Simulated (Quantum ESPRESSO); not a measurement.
# CaF2 (Fluorite): zone-centre phonons

Aim: the zone-centre modes of CaF2 (Fluorite).

Main program and level: Quantum ESPRESSO 7.5; DFT LDA, scalar-relativistic, plane waves, PseudoDojo norm-conserving pseudopotentials.

**Measured values to reproduce.**

“Microwave characterisation of CaF2 at cryogenic temperatures using a dielectric resonator technique” (2012, arxiv:1209.0110) reports for CaF2, fluorite, by TE011 dielectric resonator (Bridgman-grown crystal machined into a cylinder, 15 K): static dielectric constant (real relative permittivity at 29.25 GHz, 15 K) 6.483 ± 0.026 [Microwave value at 29.25 GHz; abstract gives 6.484 at 15 K; uncertainty dominated by …].

### Step 1. Starting point

The structure is cubic, space group Fm-3m (No. 225). The conventional cell has a = 5.462 Å, b = 5.462 Å, c = 5.462 Å, α = 90.00°, β = 90.00°, γ = 90.00°. Ca has 8 F at 2.37 Å nearest. Nearest to F lie 4 Ca at 2.37 Å. Farther neighbours and most contacts between anions are not listed.

### Step 2. A probe with smearing

A cheap run with smearing and empty bands tells whether the crystal has a gap, which decides between fixed occupations and smearing later on.

probe.in reads:

```
&control
   calculation = 'scf'
   prefix = 'x'
   outdir = './tmp'
   pseudo_dir = './pseudo'
   tprnfor = .true.
   tstress = .true.
   verbosity = 'high'
/
&system
   ibrav = 0
   nat = 3
   ntyp = 2
   ecutwfc = 92.0
   occupations = 'smearing'
   smearing = 'gaussian'
   degauss = 0.01
/
&electrons
   conv_thr = 1.0d-07
   mixing_beta = 0.7
   electron_maxstep = 100
/
ATOMIC_SPECIES
 Ca     40.0780  Ca.upf
 F      18.9984  F.upf
CELL_PARAMETERS angstrom
    -2.731000000    0.000000000    2.731000000
     0.000000000    2.731000000    2.731000000
    -2.731000000    2.731000000    0.000000000
ATOMIC_POSITIONS crystal
 Ca     0.000000000   0.000000000   0.000000000
 F      0.750000000   0.750000000   0.750000000
 F      0.250000000   0.250000000   0.250000000
K_POINTS automatic
 6 6 6 0 0 0
```

The run is started by

```
> OMP_NUM_THREADS=1 mpirun -n 4 pw.x -nk 4 -in probe.in > probe.out
```

The log of the run:

```text
[banners, grids, parts of the stress and lines that vanish by symmetry left out]
Program PWSCF v.7.5
     Message from routine setup:
     using ibrav=0 with symmetry is DISCOURAGED, use correct ibrav instead
[...]
kinetic-energy cutoff     =      92.0000  Ry
     charge density cutoff     =     368.0000  Ry
     scf convergence threshold =      1.0E-07
[...]
Exchange-correlation= SLA  PW   NOGX NOGC
                           (   1   4   0   0   0   0   0)
[...]
48 Sym. Ops., with inversion, found
[...]
(     0          1          0      )
                  (     0          0          1      )
[...]
(  0.0000000  1.0000000  0.0000000 )
                  ( -0.0000000 -0.0000000  1.0000000 )
[...]
(     1          0         -1      )
                  (     0          0         -1      )
[...]
(     0          1         -1      )
                  (     0          1          0      )
[...]
( -1.0000000  0.0000000  0.0000000 )
                  (  0.0000000  1.0000000 -0.0000000 )
[...]
number of k points=    16  Gaussian smearing, width (Ry)=  0.0100
[...]
End of self-consistent calculation
[...]
the Fermi energy is     9.3546 ev
!    total energy              =    -176.20079355 Ry
[...]
convergence has been achieved in   8 iterations
[...]
atom    1 type  1   force =     0.00000000    0.00000000   -0.00000000
     atom    2 type  2   force =     0.00000000    0.00000000    0.00000000
     atom    3 type  2   force =    -0.00000000    0.00000000   -0.00000000
[...]
Total force =     0.000000     Total SCF correction =     0.000000
[...]
total   stress  (Ry/bohr**3)                   (kbar)     P=      -67.42
[...]
XML data file, charge density, pseudopotentials, collected wavefunctions

   JOB DONE.
```

The job ended after 5.5 s (4 MPI ranks of Arm Neoverse V1, shared host).

This step gave:

- volume per atom: 13.58 Å³
- pressure: -6.742 GPa
- gap on the k-mesh: 6.947 eV

A gap of 6.9 eV opens on this mesh, so the crystal is taken as an insulator; the start stands at -6.7 GPa.

### Step 3. Relaxation

The relaxation runs at a cutoff a fifth above that of the response, since stress converges more slowly with the basis than frequencies do. Forces and stress are brought to rest with tight thresholds.

relax.in reads:

```
&control
   calculation = 'vc-relax'
   prefix = 'x'
   outdir = './tmp'
   pseudo_dir = './pseudo'
   tprnfor = .true.
   tstress = .true.
   forc_conv_thr = 2.0d-05
   etot_conv_thr = 1.0d-07
   nstep = 40
/
&system
   ibrav = 0
   nat = 3
   ntyp = 2
   ecutwfc = 110
   occupations = 'fixed'
   nbnd = 14
/
&electrons
   conv_thr = 1.0d-11
   mixing_beta = 0.7
   electron_maxstep = 100
/
&ions
/
&cell
   press_conv_thr = 0.2
/
ATOMIC_SPECIES
 Ca     40.0780  Ca.upf
 F      18.9984  F.upf
CELL_PARAMETERS angstrom
    -2.731000000    0.000000000    2.731000000
     0.000000000    2.731000000    2.731000000
    -2.731000000    2.731000000    0.000000000
ATOMIC_POSITIONS crystal
 Ca     0.000000000   0.000000000   0.000000000
 F      0.750000000   0.750000000   0.750000000
 F      0.250000000   0.250000000   0.250000000
K_POINTS automatic
 8 8 8 0 0 0
```

The run is started by

```
> OMP_NUM_THREADS=1 mpirun -n 4 pw.x -nk 4 -in relax.in > relax.out
```

The log of the run:

```text
[banners, grids, parts of the stress and lines that vanish by symmetry left out]
[banner, memory and clock lines left out]
Program PWSCF v.7.5

[...]
kinetic-energy cutoff     =     110.0000  Ry
     charge density cutoff     =     440.0000  Ry
     scf convergence threshold =      1.0E-11
[...]
energy convergence thresh.=      1.0E-07
     force convergence thresh. =      2.0E-05
     press convergence thresh. =      2.0E-01
     Exchange-correlation= SLA  PW   NOGX NOGC
                           (   1   4   0   0   0   0   0)
[...]
48 Sym. Ops., with inversion, found
[...]
number of k points=    29
[...]
End of self-consistent calculation
[...]
highest occupied, lowest unoccupied level (ev):     2.9672    9.9147
!    total energy              =    -176.20083701 Ry
[...]
convergence has been achieved in  11 iterations
[...]
atom    1 type  1   force =     0.00000000    0.00000000    0.00000000
     atom    2 type  2   force =    -0.00000000   -0.00000000    0.00000000
     atom    3 type  2   force =     0.00000000   -0.00000000    0.00000000
     Total force =     0.000000     Total SCF correction =     0.000000
[...]
total   stress  (Ry/bohr**3)                   (kbar)     P=      -66.95
[...]
number of bfgs steps    =   0
[...]
CELL_PARAMETERS (angstrom)
[...]
ATOMIC_POSITIONS (crystal)
Ca               0.0000000000        0.0000000000        0.0000000000
F                0.7500000000        0.7500000000        0.7500000000
F                0.2500000000        0.2500000000        0.2500000000
[...]
New effective cutoffs (rho, wfc):  450.04  112.53
[...]
End of self-consistent calculation
[...]
highest occupied, lowest unoccupied level (ev):     3.3072   10.4598
!    total energy              =    -176.20426442 Ry
[...]
convergence has been achieved in   7 iterations
[...]
atom    1 type  1   force =     0.00000000    0.00000000   -0.00000000
     atom    2 type  2   force =     0.00000000    0.00000000    0.00000000
     atom    3 type  2   force =     0.00000000    0.00000000    0.00000000
     Total force =     0.000000     Total SCF correction =     0.000000
[...]
total   stress  (Ry/bohr**3)                   (kbar)     P=      -40.85
[...]
number of bfgs steps    =   1
[...]
CELL_PARAMETERS (angstrom)
[...]
ATOMIC_POSITIONS (crystal)
Ca              -0.0000000000        0.0000000000        0.0000000000
[...]
New effective cutoffs (rho, wfc):  465.74  116.46
[...]
End of self-consistent calculation
[...]
highest occupied, lowest unoccupied level (ev):     3.8427   11.3136
!    total energy              =    -176.20589217 Ry
[...]
convergence has been achieved in   8 iterations
[...]
atom    1 type  1   force =    -0.00000000   -0.00000000   -0.00000000
     atom    2 type  2   force =     0.00000000    0.00000000   -0.00000000
     atom    3 type  2   force =    -0.00000000   -0.00000000    0.00000000
     Total force =     0.000000     Total SCF correction =     0.000000
[...]
total   stress  (Ry/bohr**3)                   (kbar)     P=        7.22
[...]
number of bfgs steps    =   2
[...]
CELL_PARAMETERS (angstrom)
[...]
ATOMIC_POSITIONS (crystal)
[...]
New effective cutoffs (rho, wfc):  463.40  115.87
[...]
End of self-consistent calculation
[...]
highest occupied, lowest unoccupied level (ev):     3.7620   11.1853
!    total energy              =    -176.20593506 Ry
[...]
convergence has been achieved in   8 iterations
[...]
atom    1 type  1   force =    -0.00000000   -0.00000000   -0.00000000
     atom    2 type  2   force =    -0.00000000   -0.00000000   -0.00000000
     atom    3 type  2   force =    -0.00000000    0.00000000    0.00000000
     Total force =     0.000000     Total SCF correction =     0.000000
[...]
total   stress  (Ry/bohr**3)                   (kbar)     P=       -0.58
[...]
number of bfgs steps    =   3
[...]
CELL_PARAMETERS (angstrom)
[...]
ATOMIC_POSITIONS (crystal)
[...]
New effective cutoffs (rho, wfc):  463.57  115.92
[...]
End of self-consistent calculation
[...]
highest occupied, lowest unoccupied level (ev):     3.7680   11.1949
!    total energy              =    -176.20593534 Ry
[...]
convergence has been achieved in   5 iterations
[...]
atom    1 type  1   force =    -0.00000000   -0.00000000   -0.00000000
     atom    2 type  2   force =    -0.00000000   -0.00000000    0.00000000
     atom    3 type  2   force =     0.00000000    0.00000000    0.00000000
     Total force =     0.000000     Total SCF correction =     0.000000
[...]
total   stress  (Ry/bohr**3)                   (kbar)     P=       -0.01
[...]
number of bfgs steps    =   4
[...]
small trust_radius: resetting bfgs history
[...]
CELL_PARAMETERS (angstrom)
[...]
ATOMIC_POSITIONS (crystal)
[...]
New effective cutoffs (rho, wfc):  463.57  115.92
[...]
End of self-consistent calculation
[...]
highest occupied, lowest unoccupied level (ev):     3.7680   11.1949
!    total energy              =    -176.20593534 Ry
[...]
convergence has been achieved in   2 iterations
[...]
atom    1 type  1   force =     0.00000000    0.00000000    0.00000000
     atom    2 type  2   force =    -0.00000000   -0.00000000    0.00000000
     atom    3 type  2   force =     0.00000000    0.00000000   -0.00000000
     Total force =     0.000000     Total SCF correction =     0.000000
[...]
total   stress  (Ry/bohr**3)                   (kbar)     P=       -0.00
[...]
bfgs converged in   6 scf cycles and   5 bfgs steps
[...]
End of BFGS Geometry Optimization
     Final enthalpy           =    -176.2059353420 Ry
     File ./tmp/x.bfgs deleted, as requested
[...]
CELL_PARAMETERS (angstrom)
[...]
ATOMIC_POSITIONS (crystal)
[...]
F                0.7500000000        0.7500000000        0.7500000000
F                0.2500000000        0.2500000000        0.2500000000
[...]
Final scf calculation at the relaxed structure.
[...]
kinetic-energy cutoff     =     110.0000  Ry
     charge density cutoff     =     440.0000  Ry
     scf convergence threshold =      1.0E-13
[...]
press convergence thresh. =      2.0E-01
     Exchange-correlation= SLA  PW   NOGX NOGC
                           (   1   4   0   0   0   0   0)
[...]
48 Sym. Ops., with inversion, found
[...]
number of k points=    29
[...]
c_bands:  1 eigenvalues not converged
     c_bands:  1 eigenvalues not converged
     c_bands:  1 eigenvalues not converged
     c_bands:  1 eigenvalues not converged
     c_bands:  1 eigenvalues not converged
     c_bands:  2 eigenvalues not converged
[...]
End of self-consistent calculation
[...]
highest occupied, lowest unoccupied level (ev):     3.7680   11.1949
!    total energy              =    -176.20593333 Ry
[...]
convergence has been achieved in  13 iterations
[...]
atom    1 type  1   force =     0.00000000    0.00000000    0.00000000
     atom    2 type  2   force =    -0.00000000    0.00000000   -0.00000000
     atom    3 type  2   force =    -0.00000000   -0.00000000    0.00000000
     Total force =     0.000000     Total SCF correction =     0.000000
[...]
total   stress  (Ry/bohr**3)                   (kbar)     P=        0.01
[...]
XML data file, charge density, pseudopotentials, collected wavefunctions
```

The job ended after 80 s (4 MPI ranks).

The steps of the relaxation:

```tsv
step	energy less that of the first step (eV)	largest force (eV/Å)	pressure (GPa)	volume (Å³)
1	0.0000	0.0000	-6.70	40.74
2	-0.0466	0.0000	-4.08	39.36
3	-0.0688	0.0000	0.72	37.39
4	-0.0694	0.0000	-0.06	37.67
5	-0.0694	0.0000	0.00	37.65
6	-0.0694	0.0000	0.00	37.65
7	-0.0693	0.0000	0.00	37.65
```

```tsv
conventional cell, symmetrised	before	after	change
a (Å)	5.462	5.320	-2.6 %
b (Å)	5.462	5.320	-2.6 %
c (Å)	5.462	5.320	-2.6 %
volume (Å³/atom)	13.58	12.55	-7.6 %
```

Final coordinates:

```
CELL_PARAMETERS angstrom
-2.66021 0.00000 2.66021
0.00000 2.66021 2.66021
-2.66021 2.66021 0.00000
ATOMIC_POSITIONS crystal
Ca 0.00000 0.00000 0.00000
F 0.75000 0.75000 0.75000
F 0.25000 0.25000 0.25000
```

The last row of the table of steps is pw.x's closing run on a basis chosen anew for the final cell, so its energy can jump.

Numbers from this step:

```yaml
volume_per_atom: 12.55 Å³
pressure: 0.001 GPa
gap_on_the_k_mesh: 7.427 eV
```

The volume changes by -7.6 % from the cell with which this run began.

### Step 4. Ground state

Perturbation theory inherits every error of the wavefunctions, so the threshold is set near the limit of the arithmetic. With a gap, occupations are fixed, which also allows the response to an electric field.

scf.in reads:

```
&control
   calculation = 'scf'
   prefix = 'x'
   outdir = './tmp'
   pseudo_dir = './pseudo'
   tprnfor = .true.
   tstress = .true.
/
&system
   ibrav = 0
   nat = 3
   ntyp = 2
   ecutwfc = 92.0
   occupations = 'fixed'
   nbnd = 14
/
&electrons
   conv_thr = 1.0d-12
   mixing_beta = 0.7
   electron_maxstep = 100
/
ATOMIC_SPECIES
 Ca     40.0780  Ca.upf
 F      18.9984  F.upf
CELL_PARAMETERS angstrom
    -2.660214819    0.000000000    2.660214819
     0.000000000    2.660214819    2.660214819
    -2.660214819    2.660214819    0.000000000
ATOMIC_POSITIONS crystal
 Ca     0.000000000   0.000000000   0.000000000
 F      0.750000000   0.750000000   0.750000000
 F      0.250000000   0.250000000   0.250000000
K_POINTS automatic
 8 8 8 0 0 0
```

The run is started by

```
> OMP_NUM_THREADS=1 mpirun -n 4 pw.x -nk 4 -in scf.in > scf.out
```

The log of the run:

```text
[banners, grids, parts of the stress and lines that vanish by symmetry left out]
[banner, memory and clock lines left out]
Program PWSCF v.7.5

[...]
kinetic-energy cutoff     =      92.0000  Ry
     charge density cutoff     =     368.0000  Ry
     scf convergence threshold =      1.0E-12
[...]
Exchange-correlation= SLA  PW   NOGX NOGC
                           (   1   4   0   0   0   0   0)
[...]
48 Sym. Ops., with inversion, found
[...]
number of k points=    29
[...]
End of self-consistent calculation
[...]
highest occupied, lowest unoccupied level (ev):     3.7680   11.1949
!    total energy              =    -176.20588966 Ry
[...]
convergence has been achieved in  14 iterations
[...]
atom    1 type  1   force =    -0.00000000   -0.00000000    0.00000000
     atom    2 type  2   force =    -0.00000000    0.00000000   -0.00000000
     atom    3 type  2   force =     0.00000000   -0.00000000    0.00000000
     Total force =     0.000000     Total SCF correction =     0.000000
[...]
total   stress  (Ry/bohr**3)                   (kbar)     P=       -0.09
[...]
XML data file, charge density, pseudopotentials, collected wavefunctions
```

Wall time 14 s (4 MPI ranks).

This step gave:

- pressure: -0.009 GPa

The cell stands at -0.009 GPa, close enough for phonons.

[end of part 1 of 4]

[Host names and launcher messages were left out of these logs when they were recorded.]

[Logs are printed without paths, hosts, clocks, repeated set-up lines and the standing remarks that a program may print on its own settings, such as how far it seeks lower states.]

[Hosts, paths, dates, database ids (printed as entryN), source tags and the programs' standing remarks are cut or masked in the printed files.]
